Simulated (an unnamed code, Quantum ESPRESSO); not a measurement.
# The valence band of LaB6 as photoemission sees it, part 5 of 8

Wanted: projected DOS of LaB6, weighted into photoemission and X-ray emission spectra, at several levels of theory.

The unnamed code and Quantum ESPRESSO 7.5; DFT, PBEsol, plane-wave PAW, default files, scalar-relativistic (the session's first sound run).

So far. Step 5 (With LDA): Of the bands kept, 1 crosses the Fermi level on this path. Step 7 (Quantum ESPRESSO: self-consistent run): The run ends at a pressure of -3.66 GPa, with forces up to 0.63 eV/Å.

**8. Quantum ESPRESSO: denser mesh**

Level of this step: DFT, PBEsol, plane waves, ultrasoft GBRV pseudopotentials, scalar-relativistic (Quantum ESPRESSO).

The levels for the density of states are solved on the fixed potential, without another SCF cycle.

Contents of nscf.in:

```
&control
  calculation = 'nscf'
  prefix = 'pes'
  outdir = './tmp'
  pseudo_dir = './pp'
  verbosity = 'high'
/
&system
  ibrav = 0
  nat = 7
  ntyp = 2
  ecutwfc = 40.0
  ecutrho = 200.0
  occupations = 'smearing'
  nbnd = 33
  smearing = 'fd'
  degauss = 0.00367
/
&electrons
  conv_thr = 7e-09
  mixing_beta = 0.5
  electron_maxstep = 120
  diago_full_acc = .true.
/
ATOMIC_SPECIES
La 138.9055 la_pbesol_v1.uspp.F.UPF
B 10.8100 b_pbesol_v1.4.uspp.F.UPF
CELL_PARAMETERS angstrom
 4.157000000 0.000000000 0.000000000
 0.000000000 4.157000000 0.000000000
 0.000000000 0.000000000 4.157000000
ATOMIC_POSITIONS crystal
La 0.000000000 0.000000000 0.000000000
B 0.500000000 0.500000000 0.802500000
B 0.500000000 0.500000000 0.197500000
B 0.500000000 0.802500000 0.500000000
B 0.802500000 0.500000000 0.500000000
B 0.500000000 0.197500000 0.500000000
B 0.197500000 0.500000000 0.500000000
K_POINTS automatic
12 12 12 0 0 0
```

On the command line:

```console
$ OMP_NUM_THREADS=1 mpirun -n 2 pw.x -nk 2 -in nscf.in > nscf.out
```

Log:

```text
[banner, memory and clock lines left out]
Program PWSCF v.7.5 starts

          URL

     Atomic positions and unit cell read from directory:
     ./tmp/pes.save/

     Message from routine setup:
     using ibrav=0 with symmetry is DISCOURAGED, use correct ibrav instead

     G-vector sticks info

     bravais-lattice index     =            0
     lattice parameter (alat)  =       7.8556  a.u.
     unit-cell volume          =     484.7710 (a.u.)^3
     number of atoms/cell      =            7
     number of atomic types    =            2
     number of electrons       =        29.00
     number of Kohn-Sham states=           33
     kinetic-energy cutoff     =      40.0000  Ry
     charge density cutoff     =     200.0000  Ry
     Exchange-correlation= SLA  PW   PSX  PSC
                           (   1   4  10   8   0   0   0)

     celldm(1)=   7.855592  celldm(2)=   0.000000  celldm(3)=   0.000000
     celldm(4)=   0.000000  celldm(5)=   0.000000  celldm(6)=   0.000000

     crystal axes: (cart. coord. in units of alat)
               a(1) = (   1.000000   0.000000   0.000000 )
               a(2) = (   0.000000   1.000000   0.000000 )
               a(3) = (   0.000000   0.000000   1.000000 )

     reciprocal axes: (cart. coord. in units 2 pi/alat)
               b(1) = (  1.000000  0.000000  0.000000 )
               b(2) = (  0.000000  1.000000  0.000000 )
               b(3) = (  0.000000  0.000000  1.000000 )

     PseudoPot. # 1 for La read from file:
     ./pp/la_pbesol_v1.uspp.F.UPF
     Pseudo is Ultrasoft + core correction, Zval = 11.0
     Generated by new atomic code, or converted to UPF format
     Using radial grid of  995 points,  8 beta functions with:
                l(1) =   0
                l(2) =   0
                l(3) =   1
                l(4) =   1
                l(5) =   2
                l(6) =   2
                l(7) =   3
                l(8) =   3
     Q(r) pseudized with  8 coefficients,  rinner =    1.700   1.700   1.700
                                                       1.700   1.700   1.700
                                                       1.700

     PseudoPot. # 2 for B  read from file:
     ./pp/b_pbesol_v1.4.uspp.F.UPF
     Pseudo is Ultrasoft + core correction, Zval =  3.0
     Generated by new atomic code, or converted to UPF format
     Using radial grid of  781 points,  4 beta functions with:
                l(1) =   0
                l(2) =   0
                l(3) =   1
                l(4) =   1
     Q(r) pseudized with  8 coefficients,  rinner =    1.100   1.100   1.100

     atomic species   valence    mass     pseudopotential
     La               11.00   138.90550     La( 1.00)
     B                 3.00    10.81000     B ( 1.00)

     48 Sym. Ops., with inversion, found

                                    s                        frac. trans.

      isym =  1     identity

 cryst.   s( 1) = (     1          0          0      )
                  (     0          1          0      )
                  (     0          0          1      )

 cart.    s( 1) = (  1.0000000  0.0000000  0.0000000 )
                  (  0.0000000  1.0000000  0.0000000 )
                  (  0.0000000  0.0000000  1.0000000 )

      isym =  2     180 deg rotation - cart. axis [0,0,1]

 cryst.   s( 2) = (    -1          0          0      )
                  (     0         -1          0      )
                  (     0          0          1      )

 cart.    s( 2) = ( -1.0000000  0.0000000  0.0000000 )
                  (  0.0000000 -1.0000000  0.0000000 )
                  (  0.0000000  0.0000000  1.0000000 )

      isym =  3     180 deg rotation - cart. axis [0,1,0]

 cryst.   s( 3) = (    -1          0          0      )
                  (     0          1          0      )
                  (     0          0         -1      )

 cart.    s( 3) = ( -1.0000000  0.0000000  0.0000000 )
                  (  0.0000000  1.0000000  0.0000000 )
                  (  0.0000000  0.0000000 -1.0000000 )

      isym =  4     180 deg rotation - cart. axis [1,0,0]

 cryst.   s( 4) = (     1          0          0      )
                  (     0         -1          0      )
                  (     0          0         -1      )

 cart.    s( 4) = (  1.0000000  0.0000000  0.0000000 )
                  (  0.0000000 -1.0000000  0.0000000 )
                  (  0.0000000  0.0000000 -1.0000000 )

      isym =  5     180 deg rotation - cart. axis [1,1,0]

 cryst.   s( 5) = (     0          1          0      )
[...]
cart.    s( 5) = (  0.0000000  1.0000000  0.0000000 )
[...]
isym =  6     180 deg rotation - cart. axis [1,-1,0]

 cryst.   s( 6) = (     0         -1          0      )
[...]
cart.    s( 6) = (  0.0000000 -1.0000000  0.0000000 )
[...]
isym =  7      90 deg rotation - cart. axis [0,0,-1]

 cryst.   s( 7) = (     0         -1          0      )
[...]
cart.    s( 7) = (  0.0000000  1.0000000  0.0000000 )
[...]
isym =  8      90 deg rotation - cart. axis [0,0,1]

 cryst.   s( 8) = (     0          1          0      )
[...]
cart.    s( 8) = (  0.0000000 -1.0000000  0.0000000 )
[...]
isym =  9     180 deg rotation - cart. axis [1,0,1]

 cryst.   s( 9) = (     0          0          1      )
[...]
cart.    s( 9) = (  0.0000000  0.0000000  1.0000000 )
[...]
isym = 10     180 deg rotation - cart. axis [-1,0,1]

 cryst.   s(10) = (     0          0         -1      )
[...]
cart.    s(10) = (  0.0000000  0.0000000 -1.0000000 )
[...]
isym = 11      90 deg rotation - cart. axis [0,1,0]

 cryst.   s(11) = (     0          0         -1      )
[...]
cart.    s(11) = (  0.0000000  0.0000000  1.0000000 )
[...]
isym = 12      90 deg rotation - cart. axis [0,-1,0]

 cryst.   s(12) = (     0          0          1      )
[...]
cart.    s(12) = (  0.0000000  0.0000000 -1.0000000 )
[...]
isym = 13     180 deg rotation - cart. axis [0,1,1]

 cryst.   s(13) = (    -1          0          0      )
[...]
cart.    s(13) = ( -1.0000000  0.0000000  0.0000000 )
[...]
isym = 14     180 deg rotation - cart. axis [0,1,-1]

 cryst.   s(14) = (    -1          0          0      )
[...]
cart.    s(14) = ( -1.0000000  0.0000000  0.0000000 )
[...]
isym = 15      90 deg rotation - cart. axis [-1,0,0]

[...]
ethr =  2.41E-11,  avg # of iterations = 38.1

     End of band structure calculation

          k = 0.0000 0.0000 0.0000 (  2103 PWs)   bands (ev):

   -20.9983  -4.6635  -4.6635  -4.6635  -3.2490   4.2436   4.6852   4.6852
     4.6852   5.1126   5.1126  10.3493  10.3493  10.3493  12.3276  12.3276
    12.3276  13.5575  13.5575  14.1513  14.3412  14.3412  14.3412  15.3909
    15.3909  15.3909  16.3611  16.3611  16.3611  18.2835  18.9613  18.9613
    18.9613

     occupation numbers
     1.0000   1.0000   1.0000   1.0000   1.0000   1.0000   1.0000   1.0000
     1.0000   1.0000   1.0000   1.0000   1.0000   1.0000   0.0169   0.0169
     0.0169   0.0000   0.0000   0.0000   0.0000   0.0000   0.0000   0.0000
     0.0000   0.0000   0.0000   0.0000   0.0000   0.0000   0.0000   0.0000
     0.0000

          k = 0.0000 0.0000 0.0833 (  2079 PWs)   bands (ev):

   -20.9967  -4.7372  -4.6581  -4.6581  -3.1701   3.7891   4.6777   4.6813
     4.6813   5.1407   5.6747  10.1197  10.1197  10.3734  11.9286  12.5934
    12.5934  13.6013  13.8409  14.1569  14.3483  14.3483  14.3709  15.3829
    15.3829  15.5692  16.2062  16.2062  16.2555  17.8327  19.3053  19.3053
    19.4608

     occupation numbers
     1.0000   1.0000   1.0000   1.0000   1.0000   1.0000   1.0000   1.0000
     1.0000   1.0000   1.0000   1.0000   1.0000   1.0000   0.9806   0.0001
     0.0001   0.0000   0.0000   0.0000   0.0000   0.0000   0.0000   0.0000
     0.0000   0.0000   0.0000   0.0000   0.0000   0.0000   0.0000   0.0000
     0.0000

          k = 0.0000 0.0000 0.1667 (  2052 PWs)   bands (ev):

[...]
20.1613

     occupation numbers
[...]
0.0000

          k = 0.0000 0.0000 0.2500 (  2036 PWs)   bands (ev):

[...]
21.0064

     occupation numbers
[...]
0.0000

          k = 0.0000 0.0000 0.3333 (  2056 PWs)   bands (ev):

[...]
21.8082

     occupation numbers
[...]
0.0000

          k = 0.0000 0.0000 0.4167 (  2064 PWs)   bands (ev):

[...]
22.1695

     occupation numbers
[...]
0.0000

          k = 0.0000 0.0000-0.5000 (  2088 PWs)   bands (ev):

[...]
22.1588

     occupation numbers
[...]
0.0000

          k = 0.0000 0.0833 0.0833 (  2057 PWs)   bands (ev):

[...]
20.1879

     occupation numbers
[...]
k = 0.0000 0.0833 0.1667 (  2048 PWs)   bands (ev):

[...]
occupation numbers
[...]
k = 0.0000 0.0833 0.2500 (  2059 PWs)   bands (ev):

[...]
occupation numbers
[...]
k = 0.0000 0.0833 0.3333 (  2065 PWs)   bands (ev):

[...]
occupation numbers
[...]
k = 0.0000 0.0833 0.4167 (  2067 PWs)   bands (ev):

[...]
occupation numbers
[...]
k = 0.0000 0.0833-0.5000 (  2076 PWs)   bands (ev):

[...]
occupation numbers
[...]
k = 0.0000 0.1667 0.1667 (  2063 PWs)   bands (ev):

[...]
occupation numbers
[...]
k = 0.0000 0.1667 0.2500 (  2061 PWs)   bands (ev):

[...]
occupation numbers
[...]
k = 0.0000 0.1667 0.3333 (  2064 PWs)   bands (ev):

[...]
occupation numbers
[...]
k = 0.0000 0.1667 0.4167 (  2068 PWs)   bands (ev):

[...]
k = 0.0000 0.1667-0.5000 (  2060 PWs)   bands (ev):

[...]
k = 0.0000 0.2500 0.2500 (  2063 PWs)   bands (ev):

[...]
k = 0.0000 0.2500-0.5000 (  2078 PWs)   bands (ev):

[...]
k = 0.0000 0.3333-0.5000 (  2080 PWs)   bands (ev):

[...]
k = 0.0000 0.4167-0.5000 (  2084 PWs)   bands (ev):

[...]
k = 0.0000-0.5000-0.5000 (  2096 PWs)   bands (ev):

[...]
k = 0.0833 0.0833-0.5000 (  2064 PWs)   bands (ev):

[...]
k = 0.0833 0.1667-0.5000 (  2078 PWs)   bands (ev):

[...]
k = 0.0833 0.2500-0.5000 (  2082 PWs)   bands (ev):

[...]
k = 0.0833 0.3333-0.5000 (  2072 PWs)   bands (ev):

[...]
k = 0.0833 0.4167-0.5000 (  2072 PWs)   bands (ev):

[...]
k = 0.0833-0.5000-0.5000 (  2076 PWs)   bands (ev):

[...]
k = 0.1667 0.1667-0.5000 (  2084 PWs)   bands (ev):

[...]
k = 0.1667 0.2500-0.5000 (  2074 PWs)   bands (ev):

[...]
k = 0.1667 0.3333-0.5000 (  2088 PWs)   bands (ev):

[...]
k = 0.1667 0.4167-0.5000 (  2072 PWs)   bands (ev):

[...]
k = 0.1667-0.5000-0.5000 (  2052 PWs)   bands (ev):

[...]
k = 0.2500 0.2500 0.4167 (  2076 PWs)   bands (ev):

[...]
k = 0.2500 0.2500-0.5000 (  2084 PWs)   bands (ev):

[...]
k = 0.2500 0.3333 0.3333 (  2083 PWs)   bands (ev):

[...]
k = 0.2500 0.3333 0.4167 (  2077 PWs)   bands (ev):

[...]
k = 0.2500 0.3333-0.5000 (  2076 PWs)   bands (ev):

[...]
k = 0.2500 0.4167 0.4167 (  2069 PWs)   bands (ev):

[...]
k = 0.2500 0.4167-0.5000 (  2072 PWs)   bands (ev):

[...]
k = 0.2500-0.5000-0.5000 (  2052 PWs)   bands (ev):

[...]
k = 0.3333 0.3333 0.3333 (  2088 PWs)   bands (ev):

[...]
k = 0.3333 0.3333 0.4167 (  2075 PWs)   bands (ev):

[...]
k = 0.3333 0.3333-0.5000 (  2078 PWs)   bands (ev):

[...]
occupation numbers
[...]
k = 0.3333 0.4167 0.4167 (  2082 PWs)   bands (ev):

[...]
occupation numbers
[...]
k = 0.3333 0.4167-0.5000 (  2074 PWs)   bands (ev):

[...]
occupation numbers
[...]
k = 0.3333-0.5000-0.5000 (  2064 PWs)   bands (ev):

[...]
occupation numbers
[...]
k = 0.4167 0.4167 0.4167 (  2082 PWs)   bands (ev):

[...]
19.6184

     occupation numbers
[...]
0.0000

          k = 0.4167 0.4167-0.5000 (  2080 PWs)   bands (ev):

[...]
19.8856

     occupation numbers
[...]
0.0000

          k = 0.4167-0.5000-0.5000 (  2076 PWs)   bands (ev):

[...]
19.7393

     occupation numbers
[...]
0.0000

          k =-0.5000-0.5000-0.5000 (  2008 PWs)   bands (ev):

   -20.9280  -4.9479  -4.9479  -4.9479  -2.3516   2.1393   2.1393   2.1393
     7.4217   7.4217   7.4217   9.7588   9.7588   9.7588  13.7823  14.0569
    14.0569  14.0569  14.0926  14.0926  14.0926  16.4568  16.4568  16.5942
    16.5942  16.5942  17.2997  17.4442  18.6240  18.6240  18.6240  19.2968
    19.2968

     occupation numbers
     1.0000   1.0000   1.0000   1.0000   1.0000   1.0000   1.0000   1.0000
     1.0000   1.0000   1.0000   1.0000   1.0000   1.0000   0.0000   0.0000
     0.0000   0.0000   0.0000   0.0000   0.0000   0.0000   0.0000   0.0000
     0.0000   0.0000   0.0000   0.0000   0.0000   0.0000   0.0000   0.0000
     0.0000

     the Fermi energy is    12.1246 ev
     (compare with:    12.0290 eV, computed in scf)

     XML data file, pseudopotentials, collected wavefunctions

```

Numbers from this step:

```yaml
fermi_energy: 12.12 eV
```

(Part 5 of 8 ends here.)

[Logs are printed without paths, hosts, clocks, repeated set-up lines and the standing remarks that a program may print on its own settings, such as how far it seeks lower states.]

[Hosts, paths, dates, database ids (printed as entryN), source tags and the programs' standing remarks are cut or masked in the printed files.]

[Maps of the electrostatic potential energy from the unnamed code leave out the sawtooth potential of an applied field or a dipole correction, so their vacuum need not be flat; work functions include it.]

[Peak lists hold at most the 14 tallest peaks of each spectrum; further lines can be left out.]
